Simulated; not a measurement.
Consider FeC2S2N2, space group C2/m.

```
Fe C S N
1.0
    10.63000   -3.74200    0.00000
    10.63000    0.00000    0.00000
     3.71465   -1.87100    5.95677
Fe C S N
2 4 4 4
Direct
  0.00000 0.00000 0.00000
  0.50000 0.00000 0.00000
  0.88900 0.75861 0.22200
  0.38900 0.75861 0.22200
  0.61100 0.24139 0.77800
  0.11100 0.24139 0.77800
  0.86660 0.61030 0.26680
  0.36660 0.61030 0.26680
  0.63340 0.38970 0.73320
  0.13340 0.38970 0.73320
  0.91171 0.85963 0.17658
  0.41171 0.85963 0.17658
  0.58829 0.14037 0.82342
  0.08829 0.14037 0.82342
```

Computed with an electronic-structure code: PBEsol with U = 4.5 eV on Fe d; plane-wave spin-polarised DFT, collinear, default PAW files, self-consistent single point. Run with cutoff 420 eV, 8×8×8 k-mesh, Fermi-Dirac occupations, smearing width 0.05 eV, search for lower states off, initial order antiferro q=(1/2,1/2,1/2) +-, supercell matrix ([2, 0, 0], [1, 1, 0], [1, 0, 1]), start orbitals matrices of the lowest run, PAW set soft 2, starting moments on Fe, summing to 0 μB. Functional: PBEsol with U = 4.5 eV on Fe d. The cell is a database entry; whether it is the phase that this substance takes at low temperature was not checked, so the results belong to this structure alone. The program's own search for lower states was off in the run that this rests on.

**Question.** What does the calculation give for the site moment?

Opposed moments of equal size cancel, so the cell has no net moment. Symmetry leaves 4 kinds of site among the 14 atoms, and equivalent atoms carry values of equal size. Of the site moment by atom, the largest in size is 3.31 μB, on Fe1.

Site moment by atom:

```
atom  site moment (μB)
 Fe1              3.31
 Fe2             -3.31
  C3              0.01
  C4             -0.01
  C5             -0.01
  C6              0.01
  S7             -0.02
  S8              0.02
  S9              0.02
 S10             -0.02
 N11             -0.01
 N12              0.01
 N13              0.01
 N14             -0.01
```

The run (SCF, PBEsol+U, spin-polarised, FeC2S2N2, 14 atoms, k-mesh 8×8×8, cutoff 420 eV) took 51 s on 4 threads of Intel Xeon 6975P-C (Granite Rapids), shared host.

[Logs and program files are shortened in this print: banners, set-up blocks, solver, clock and traceback lines can be left out without a mark of their own.]

[Logs are printed without paths, hosts, clocks, repeated set-up lines and the standing remarks that a program may print on its own settings, such as how far it seeks lower states.]

[Hosts, paths, dates, database ids (printed as entryN), source tags and the programs' standing remarks are cut or masked in the printed files.]

[Where a cell is said to come from a database of computed structures, the database is the Materials Project.]
